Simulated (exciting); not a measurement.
# Spin-orbit splitting of the Ag 3d photoemission doublet from the computed doublets of Cd and In

## Problem

Whoever fits the Ag 3d photoemission spectrum of a silver film or compound needs the distance between its two lines. If that distance is held fixed, a weak second silver species can be told apart from a badly placed partner line. Here it is estimated from the two elements that follow silver in the periodic table.

The 3d splittings of Cd and In are differences of core levels computed with density functional theory for CdS and In₂O₃. The core electrons were treated with the Dirac equation. Starting structures of one or more of the calculations used on this page came from the Crystallography Open Database and the Materials Project.

| quantity | symbol | value | unit | origin |
| --- | --- | --- | --- | --- |
| principal quantum number | $n$ | 3 | – | label of the shell |
| orbital quantum number | $l$ | 2 | – | label of the shell |
| atomic number of Ag | $Z$ | 47 | – | periodic table |
| atomic number of Cd | $Z_a$ | 48 | – | periodic table |
| 3d spin-orbit splitting of Cd from the Dirac core levels of an all-electron ground-state calculation on CdS | $\Delta_a$ | 6.99 | eV | computed [1] |
| atomic number of In | $Z_b$ | 49 | – | periodic table |
| 3d spin-orbit splitting of In from the Dirac core levels of an all-electron ground-state calculation on In₂O₃ | $\Delta_b$ | 7.80 | eV | computed [2] |

[1] Computed: exciting, all-electron LAPW+lo DFT, PBE, ZORA valence, Dirac core, self-consistent field.

[2] Computed: exciting, all-electron LAPW+lo DFT, LDA, ZORA valence, Dirac core, self-consistent field.

Constants: $hc$ = 1239.8 eV nm; $e^2/4\pi\varepsilon_0$ = 14.4 eV Å; $\mathrm{Ry}$ = 13.606 eV.

1. Obtain the splitting of a shell $n,l$ in the field of a screened nuclear charge $Z-\sigma$, and evaluate its prefactor for 3d.
2. Find the screening constant $\sigma$ that reproduces each of the two known doublets.
3. Predict the Ag splitting, first with the constant of the nearer element, then with a constant that varies linearly with $Z$. Decide whether the difference means anything.
4. Place the two lines about their centre of gravity and give the ratio of their areas.

## Spin-orbit splitting in a screened Coulomb field

To lowest order in $1/c^2$, an electron in a central potential energy $V(r)$ has the coupling

$$H_{so}=\xi\,\mathbf l\cdot\mathbf s,\qquad \xi=\frac{\hbar^2}{2m^2c^2}\left\langle\frac1r\frac{dV}{dr}\right\rangle ,$$

with $\mathbf l$ and $\mathbf s$ in units of $\hbar$. The product $\mathbf l\cdot\mathbf s$ equals $l/2$ for $j=l+\tfrac12$ and $-(l+1)/2$ for $j=l-\tfrac12$, so the levels lie $\Delta=\xi(l+\tfrac12)$ apart.

The main approximation is to replace the atomic field by that of a point charge $Z^*=Z-\sigma$, and to use the hydrogen-like orbital of the same charge:

$$\langle r^{-3}\rangle=\frac{Z^{*3}}{a_B^3n^3l(l+\frac12)(l+1)} .$$

The field supplies one more factor $Z^*$, and the constants combine to $\alpha^2\mathrm{Ry}$:

$$\Delta=K(Z-\sigma)^4,\qquad K=\frac{\alpha^2\,\mathrm{Ry}}{n^3l(l+1)} .$$

With $\hbar c=hc/2\pi$ and 10 Å to the nanometre,

$$\alpha=\frac{e^2}{4\pi\varepsilon_0\hbar c}=\frac{14.4\times2\pi}{1239.8\times10}=0.007298 ,$$

$$K=\frac{0.007298^2\times13.606\ \text{eV}}{3^3\times2\times3}=4.473\times10^{-6}\ \text{eV}.$$

## Screening constants from Cd and In

Solving for the screening constant gives $\sigma=Z-(\Delta/K)^{1/4}$:

$$\sigma_a=48-\left(\frac{6.99}{4.473\times10^{-6}}\right)^{1/4}=12.64 ,$$

$$\sigma_b=49-\left(\frac{7.80}{4.473\times10^{-6}}\right)^{1/4}=12.66 .$$

These values are smaller than the screening that would fix the binding energy, because the spin-orbit coupling weighs the region close to the nucleus, where few electrons stand in between. As fitted constants, they also absorb what the hydrogen-like orbital and the lowest-order relativistic formula leave out.

## The splitting of silver

With the constant of Cd, the nearer element,

$$\Delta^{(1)}=4.473\times10^{-6}\times(47-12.64)^4=6.23\ \text{eV}.$$

Continuing the line through the two constants to $Z=47$ gives

$$\sigma(47)=12.64+(12.66-12.64)\times\frac{47-48}{49-48}=12.62 ,$$

$$\Delta^{(2)}=4.473\times10^{-6}\times(47-12.62)^4=6.25\ \text{eV}.$$

The second value is an extrapolation, and its correction is not significant. A change $\delta\sigma$ alters $\Delta$ by the fraction $4\,\delta\sigma/Z^*$, so 0.01 in $\sigma$ is worth about 0.007 eV. Rounding of the input splittings and of the printed constants leaves each $\sigma$ uncertain by about 0.01, and the extrapolation counts the error of Cd twice. The two doublets were also computed with different functionals, PBE for Cd and LDA for In, which may contribute to so small a drift. The two estimates are therefore equivalent; the second is carried on.

## Positions and areas of the lines

The spin-orbit constant is

$$\xi=\frac{6.25\ \text{eV}}{2+0.5}=2.50\ \text{eV}.$$

The orbital with $j=5/2$ is raised in energy, so a hole in it costs less and its line has the lower binding energy. Measured from the centre of gravity on the binding-energy scale,

$$\delta_+=-\frac{2.50\times2}{2}=-2.50\ \text{eV},\qquad \delta_-=\frac{2.50\times(2+1)}{2}=3.75\ \text{eV}.$$

The levels hold $2j+1$ electrons, six and four. These weights make the two shifts cancel, as they must. If every 3d electron is equally likely to be ejected, the areas are in the ratio

$$\frac{I_+}{I_-}=\frac{2+1}{2}=1.50 .$$

| step | symbol | value | unit |
| --- | --- | --- | --- |
| fine-structure constant | $\alpha$ | 0.007298 | – |
| prefactor | $K$ | 4.473×10⁻⁶ | eV |
| screening constant from Cd | $\sigma_a$ | 12.64 | – |
| screening constant from In | $\sigma_b$ | 12.66 | – |
| splitting with the screening constant of the nearer element | $\Delta^{(1)}$ | 6.23 | eV |
| screening constant, taken as linear in Z through the two neighbours | $\sigma(Z)$ | 12.62 | – |
| splitting with that constant | $\Delta^{(2)}$ | 6.25 | eV |
| spin-orbit constant | $\xi$ | 2.50 | eV |
| binding energy of the j = 5/2 line from the centre of gravity | $\delta_{+}$ | −2.50 | eV |
| binding energy of the j = 3/2 line from the centre of gravity | $\delta_{-}$ | 3.75 | eV |
| ratio of the areas | $I_+/I_-$ | 1.50 | – |

## Where the excess over experiment comes from

| quantity | this estimate | held against | unit | estimate less reference |
| --- | --- | --- | --- | --- |
| splitting, two-element screening, against measurement (Ag 3d3/2 - 3d5/2 core-level splitting) | 6.25 | 6.0 (a) | eV | +0.25 (+4.2 %) |
| splitting, two-element screening, against measurement (Ag 3d5/2 to 3d3/2 core-level separation) | 6.25 | 6.0 (b) | eV | +0.25 (+4.2 %) |
| splitting, one-element screening, against the same measurement | 6.23 | 6.0 (a) | eV | +0.23 (+3.8 %) |
| splitting, against the relativistic core of a calculation on TaAgO₃ | 6.25 | 6.23 (c) | eV | +0.020 (+0.3 %) |

(a) Measured: "Strength of Correlations in a Silver Based Cuprate Analogue" (2022, arXiv:2204.07400); XPS, Al K-alpha; powder loaded under argon; core-level splitting of the Ag 3d hole in the photoemission final state.

(b) Measured: "Conductive and transparent multilayer films for low-temperature TiO2/Ag/SiO2 electrodes by E-beam evaporation with IAD" (2014, PubMed Central 3901027); XPS, Al K-alpha; about 10 nm Ag layer within a TiO2/Ag/SiO2 multilayer on glass, ion-assisted e-beam evaporation; thin Ag layer inside a TiO2/Ag/SiO2 multilayer; separation quoted only as identical to the handbook value for zero-valent silver.

(c) Full calculation, as in [2].

The estimate agrees with the splitting computed directly for silver in TaAgO₃ to within the rounding just described. This confirms that the computed splitting varies smoothly from one element to the next. It does not test the calculations themselves, since the screening was fitted to results of the same kind.

Against the measured 6.0 eV the estimate is 0.25 eV too large, well beyond the rounding of the reference. The second measured entry adds little independent weight, because its source only calls the separation identical to the handbook value for metallic silver.

The extrapolation is not to blame. Removing the excess would take a shift of about 0.3 in $\sigma$, more than ten times the drift between Cd and In. The direct calculation for silver is itself 0.23 eV above experiment, so nearly all of the miss is inherited from the computed doublets.

Two effects missing from ground-state core levels can be weighed by sign:

- **Relaxation around the hole** is argued to go the wrong way. With a 3d electron removed, the remaining ones are screened less, which widens the splitting.
- **The magnetic interaction between electrons**, which couples the spin of one to the orbital motion of the others, narrows it. That this accounts for most of the excess is a conjecture, as its size is not estimated here.

The model thus puts the lines 6.25 eV apart, with 3d(5/2) 2.50 eV below the centre of gravity and 3d(3/2) 3.75 eV above it. These offsets share the 4 % excess and are too large by about 0.1 and 0.15 eV. A fit of a real spectrum should use the measured separation.

## Range of validity

**Temperature and size.** The formula describes a deep, filled shell whose splitting is set near the nucleus. Heating broadens the lines, and a small particle size or a change of charge can move the whole doublet, but the separation hardly changes.

**Doping and valence.** If doping or oxidation opens the 4d shell of silver, exchange between the 3d hole and the valence electrons can turn the two lines into multiplets. An atomic multiplet calculation, with hybridisation to the neighbours where needed, then takes over.

**Strength of the coupling.** In shallow shells, crystal field and band width compete with $\xi$, and the levels must come from a band or ligand-field calculation that includes spin-orbit coupling. When $(\alpha Z^*)^2$ is no longer small, the two $j$ levels have distinctly different radial functions and the Dirac equation replaces the fourth-power law. For Ag 3d this quantity is about 0.06, small enough for a fitted $\sigma$ to absorb the correction between neighbouring elements, but not over a long stretch of the periodic table.

Measured cost of this study's runs, whether or not they are used above (exciting, SCF), on shared hosts:

| level | formula | atoms | k-mesh | hardware | wall time |
| --- | --- | --- | --- | --- | --- |
| PBE, LAPW | CdS | 2 | 4×4×4 | 4 MPI ranks of Arm Neoverse V2 | 46 s |
| LDA, LAPW | In2O3 | 10 | 3×3×3 | 2 MPI ranks of Arm Neoverse V1 | 2.5 min |
| LDA, LAPW | TaAgO3 | 10 | 3×3×3 | 4 MPI ranks of Arm Neoverse V1 | 2.5 min |
